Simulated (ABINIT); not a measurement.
# Quasiparticle gap of Mg2Ge (Fm-3m) in ABINIT

Wanted: ground state, empty states, screening and self-energy for Mg2Ge (Fm-3m).

Main program and level: ABINIT 10.8.3; PBE and many-body steps on it, plane waves.

The database entry behind the starting cell differs from later determinations by our own check (0.1 to 0.3 % short, probably kX units), so it need not match the best structure at ambient conditions.

### Step 1. Starting point

It takes space group Fm-3m (No. 225, cubic). The conventional cell has a = 6.378 Å, b = 6.378 Å, c = 6.378 Å, α = 90.00°, β = 90.00°, γ = 90.00°. Nearest to Mg lie 4 Ge at 2.76 Å. Nearest to Ge lie 8 Mg at 2.76 Å. Farther neighbours are not listed.

Coordinates:

```cif
data_structure
_symmetry_space_group_name_H-M 'P 1'
_symmetry_Int_Tables_number 1
_cell_length_a 4.5099
_cell_length_b 4.5099
_cell_length_c 4.5099
_cell_angle_alpha 60.000
_cell_angle_beta 60.000
_cell_angle_gamma 60.000
_cell_volume 64.86
loop_
_atom_site_label
_atom_site_type_symbol
_atom_site_fract_x
_atom_site_fract_y
_atom_site_fract_z
_atom_site_occupancy
Mg1 Mg 0.25000 0.25000 0.25000 1
Mg2 Mg 0.75000 0.75000 0.75000 1
Ge3 Ge 0.00000 0.00000 0.00000 1
```

The cell and positions come from the Crystallography Open Database and are kept as given unless a step says otherwise.

### Step 2. Ground state

This step: ABINIT 10.8.3; DFT, PBE, plane waves, norm-conserving pseudopotentials.

The ground-state density comes first.

run.abi

```
acell 3*1.0 Angstrom
rprim 
  0.000000000000 3.189000000000 3.189000000000
  3.189000000000 0.000000000000 3.189000000000
  3.189000000000 3.189000000000 -0.000000000000
ntypat 2
znucl 12 32
natom 3
typat 1 1 2
xred 
  0.250000000000 0.250000000000 0.250000000000
  0.750000000000 0.750000000000 0.750000000000
  0.000000000000 0.000000000000 0.000000000000
pp_dirpath "pseudos"
pseudos "Mg.upf, Ge.upf"
ecut 56
ngkpt 6 6 6
nshiftk 1
shiftk 0 0 0
kptopt 1
chksymbreak 0
nband 26
occopt 1
tolvrs 1e-10
nstep 60
prtwf 0
optforces 0
optstress 0
indata_prefix "in"
outdata_prefix "out"
tmpdata_prefix "tmp"
```

The run is started by

```sh
OMP_NUM_THREADS=1 mpirun -n 4 abinit run.abi > log
```

Numbers of over 12 decimals in the logs are rounded to 6 here.

Output:

```text
.Version 10.8.3 of ABINIT. v10.8.2 released Aug 2026.

 Symmetries : space group Fm -3 m (#225); Bravais cF (face-center cubic)
================================================================================
 Values of the parameters that define the memory need of the present run
     intxc =       0    ionmov =       0      iscf =       7    lmnmax =       6
     lnmax =       6     mgfft =      60  mpssoang =       3    mqgrid =    3001
     natom =       3  nloc_mem =       1    nspden =       1   nspinor =       1
    nsppol =       1      nsym =      48    n1xccc =    2501    ntypat =       2
    occopt =       1   xclevel =       2
-    mband =          26        mffmem =           1         mkmem =           4
       mpw =        8800          nfft =      216000          nkpt =          16
================================================================================
  Rough estimation (10% accuracy) of disk space for files :
================================================================================

--------------------------------------------------------------------------------
------------- Echo of variables that govern the present computation ------------
--------------------------------------------------------------------------------
 -outvars: echo values of preprocessed input variables --------
            acell      1.8897261259E+00  1.8897261259E+00  1.8897261259E+00 Bohr

      chksymbreak           0
             ecut      5.60000000E+01 Hartree
-          fftalg         312

              ixc     -101130
              kpt      0.00000000E+00  0.00000000E+00  0.00000000E+00
                       1.66666667E-01  0.00000000E+00  0.00000000E+00
                       3.33333333E-01  0.00000000E+00  0.00000000E+00
                       5.00000000E-01  0.00000000E+00  0.00000000E+00
                       1.66666667E-01  1.66666667E-01  0.00000000E+00
                       3.33333333E-01  1.66666667E-01  0.00000000E+00
                       5.00000000E-01  1.66666667E-01  0.00000000E+00
                      -3.33333333E-01  1.66666667E-01  0.00000000E+00
                      -1.66666667E-01  1.66666667E-01  0.00000000E+00
   [... 5 further rows ...]
                      -3.33333333E-01  3.33333333E-01  1.66666667E-01
                      -3.33333333E-01  5.00000000E-01  1.66666667E-01
         kptrlatt        6    0    0      0    6    0      0    0    6
          kptrlen      5.11351618E+01
P           mkmem           4
            natom           3
            nband          26
            ngfft          60      60      60
             nkpt          16
            nstep          60
             nsym          48
           ntypat           2
              occ      2.000000  2.000000  2.000000  2.000000  2.000000  2.000000
                       2.000000  2.000000  2.000000  2.000000  2.000000  2.000000
                       2.000000  2.000000  2.000000  2.000000  2.000000  2.000000
                       2.000000  2.000000  2.000000  0.000000  0.000000  0.000000
                       0.000000  0.000000
        optforces           0
        optstress           0
            prtwf           0
            rprim      0.0000000000E+00  3.1890000000E+00  3.1890000000E+00
[...]
spgroup         225

           tolvrs      1.00000000E-10

             xred      2.5000000000E-01  2.5000000000E-01  2.5000000000E-01
[...]
znucl       12.00000   32.00000

================================================================================

 chkinp: Checking input parameters for consistency.

================================================================================
== DATASET  1 ==================================================================
-   mpi_nproc: 4, omp_nthreads: 1 (-1 if OMP is not activated)

--- !DatasetInfo
iteration_state: {dtset: 1, }
dimensions: {natom: 3, nkpt: 16, mband: 26, nsppol: 1, nspinor: 1, nspden: 1, mpw: 8800, }
cutoff_energies: {ecut:  56.0, pawecutdg:  -1.0, }
electrons: {nelect:   4.20000000E+01, charge:   0.00000000E+00, occopt:   1.00000000E+00, tsmear:   1.00000000E-02, }

 Real(R)+Recip(G) space primitive vectors, cartesian coordinates (Bohr,Bohr^-1):
 R(1)=  0.0000000  6.0263366  6.0263366  G(1)= -0.0829691  0.0829691  0.0829691
 R(2)=  6.0263366  0.0000000  6.0263366  G(2)=  0.0829691 -0.0829691  0.0829691
 R(3)=  6.0263366  6.0263366  0.0000000  G(3)=  0.0829691  0.0829691 -0.0829691
 Unit cell volume ucvol=  4.3771372E+02 bohr^3
 Angles (23,13,12)=  6.00000000E+01  6.00000000E+01  6.00000000E+01 degrees

 getcut: wavevector=  0.0000  0.0000  0.0000  ngfft=  60  60  60
         ecut(hartree)=     56.000   => boxcut(ratio)=   2.08989

--- Pseudopotential description ------------------------------------------------
- Mg Generated using ONCVPSP code by D. R. Hamann
- 12.00000  10.00000  171031                  znucl, zion, pspdat
12 -101130 1 -1 1510                          pspcod,pspxc,lmax,lloc,mmax
     nproj     2     2     0
  pspatm : epsatm=    9.22893308
         --- l  ekb(1:nproj) -->
[...]
pspatm: atomic psp has been read  and splines computed

- Ge Generated using ONCVPSP code by D. R. Hamann
- 32.00000  22.00000  171031                  znucl, zion, pspdat
12 -101130 2 -1 1560                          pspcod,pspxc,lmax,lloc,mmax
     nproj     2     2     2
  pspatm : epsatm=   22.66992952
         --- l  ekb(1:nproj) -->
[...]
pspatm: atomic psp has been read  and splines computed

   1.72736742E+03                                ecore*ucvol(ha*bohr**3)
--------------------------------------------------------------------------------

_setup2: Arith. and geom. avg. npw (full set) are    8762.319    8762.309

================================================================================

--- !BeginCycle
iteration_state: {dtset: 1, }
solver: {iscf: 7, nstep: 60, nline: 4, wfoptalg: 0, }
tolerances: {tolvrs: 1.00E-10, }

     iter   Etot(hartree)      deltaE(h)  residm     vres2
 ETOT  1  -396.34604057274    -3.963E+02 1.095E+00 7.244E+02
 ETOT  2  -398.15824151621    -1.812E+00 6.790E-02 3.170E+03
 ETOT  3  -398.40252668550    -2.443E-01 2.405E-03 7.375E+02
 ETOT  4  -398.46453849185    -6.201E-02 2.542E-03 1.987E+01
 ETOT  5  -398.46673724359    -2.199E-03 1.639E-04 1.036E+00
 ETOT  6  -398.46681082964    -7.359E-05 5.542E-05 1.568E-03
 ETOT  7  -398.46681079152     3.812E-08 1.483E-05 1.677E-03
 ETOT  8  -398.46681091353    -1.220E-07 6.978E-05 1.583E-04
 ETOT  9  -398.46681092772    -1.420E-08 8.669E-06 1.421E-05
 ETOT 10  -398.46681092891    -1.188E-09 1.243E-04 6.470E-08
 ETOT 11  -398.46681092888     3.405E-11 1.203E-05 6.753E-10
 ETOT 12  -398.46681092887     1.648E-12 1.801E-04 3.408E-12

 At SCF step   12       vres2   =  3.41E-12 < tolvrs=  1.00E-10 =>converged.

--- !ResultsGS
iteration_state: {dtset: 1, }
comment   : Summary of ground state results
lattice_vectors:
- [  0.0000000,   6.0263366,   6.0263366, ]
- [  6.0263366,   0.0000000,   6.0263366, ]
- [  6.0263366,   6.0263366,  -0.0000000, ]
lattice_lengths: [   8.52253,    8.52253,    8.52253, ]
lattice_angles: [ 60.000,  60.000,  60.000, ] # degrees, (23, 13, 12)
lattice_volume:   4.3771372E+02
convergence: {deltae:  1.648E-12, res2:  3.408E-12, residm:  1.801E-04, diffor:  0.000E+00, }
etotal    :  -3.98466811E+02
entropy   :   0.00000000E+00
fermie    :   1.82424901E-01
cartesian_stress_tensor: null
pressure_GPa: null
xred      :
- [  2.5000E-01,   2.5000E-01,   2.5000E-01, Mg]
- [  7.5000E-01,   7.5000E-01,   7.5000E-01, Mg]
- [  0.0000E+00,   0.0000E+00,   0.0000E+00, Ge]
cartesian_forces: null
force_length_stats: {min: null, max: null, mean: null, }

 Integrated electronic density in atomic spheres:
 ------------------------------------------------
 Atom  Sphere_radius  Integrated_density
[...]
2        2.00000          8.29504452
    3        2.00000         19.57767698
================================================================================

 ----iterations are completed or convergence reached----

 Mean square residual over all n,k,spin=   43.580E-08; max=  18.006E-05
 reduced coordinates (array xred) for    3 atoms
       0.250000000000      0.250000000000      0.250000000000
       0.750000000000      0.750000000000      0.750000000000
       0.000000000000      0.000000000000      0.000000000000
 rms dE/dt=  0.0000E+00; max dE/dt=  0.0000E+00; dE/dt below (all hartree)
    1       0.000000000000      0.000000000000      0.000000000000
    2       0.000000000000      0.000000000000      0.000000000000
    3       0.000000000000      0.000000000000      0.000000000000

 cartesian coordinates (angstrom) at end:
    1      1.594500     1.594500     1.594500
    2      4.783500     4.783500     4.783500
    3      0.000000     0.000000     0.000000
 length scales=  1.889726125908  1.889726125908  1.889726125908 bohr
              =  1.000000000000  1.000000000000  1.000000000000 angstroms
 prteigrs : about to open file out_EIG
 Fermi (or HOMO) energy (hartree) =   0.18242   Average Vxc (hartree)=  -0.34152
 Eigenvalues (hartree) for nkpt=  16  k points:
 kpt#   1, nband= 26, wtk=  0.00463, kpt=  0.0000  0.0000  0.0000 (reduced coord)
  -5.80048   -3.85741   -3.85741   -3.85741   -2.61608   -2.61597   -1.39517   -1.39517
  -1.39517   -1.39467   -1.39467   -1.39467   -0.68688   -0.68688   -0.68688   -0.68622
  -0.68622   -0.17647    0.18242    0.18242    0.18242    0.22084    0.28571    0.28571
   0.28571    0.40768
 prteigrs : prtvol=0 or 1, do not print more k-points.

--- !EnergyTerms
iteration_state     : {dtset: 1, }
comment             : Components of total free energy in Hartree
kinetic             :  2.01821718366811E+02
hartree             :  1.73734337201377E+02
xc                  : -4.34315208201682E+01
Ewald energy        : -1.68414749635494E+02
psp_core            :  3.94634062563900E+00
local_psp           : -4.57915678571502E+02
non_local_psp       : -1.08207258095538E+02
total_energy        : -3.98466810928874E+02
total_energy_eV     : -1.08428342983899E+04
band_energy         : -6.85278606351401E+01

== END DATASET(S) ==============================================================
================================================================================

 -outvars: echo values of variables after computation  --------
           etotal     -3.9846681093E+02
            nband          26
             nkpt          16
          spgroup         225
 [... the other variables as echoed above ...]

 Calculation completed.
```

Elapsed: 44 s, on 4 MPI ranks of Arm Neoverse V1, shared host; peak memory 0.49 GiB.

This step gave:

- total energy: -10842.8343 eV
- gap: 0.1350 eV
- k of the valence top: 0, 0, 0
- k of the conduction bottom: 0.5, 0.5, 0
- least direct gap: 1.045 eV

The gap is indirect, with the least direct gap 0.91 eV higher.

(Part 1 of 3 ends here.)

[Paths, hosts, dates, memory and timing lines, banners, echoed tables and standing remarks are left out of the program output.]

[Logs are printed without paths, hosts, clocks, repeated set-up lines and the standing remarks that a program may print on its own settings, such as how far it seeks lower states.]

[Runs of the session that timed out or met a known fault of the program may be left out.]

[Hosts, paths, dates, database ids (printed as entryN), source tags and the programs' standing remarks are cut or masked in the printed files.]

[G0W0 gaps are taken among the corrected bands and points alone; a level outside them can change the order at an edge.]

[Where the unnamed code stands beside ABINIT at settings called matched, ABINIT's density can come from a denser mesh and the files from another edition; pairs whose starting gaps differed by over 0.03 eV were left out, so agreement reads better than it is.]
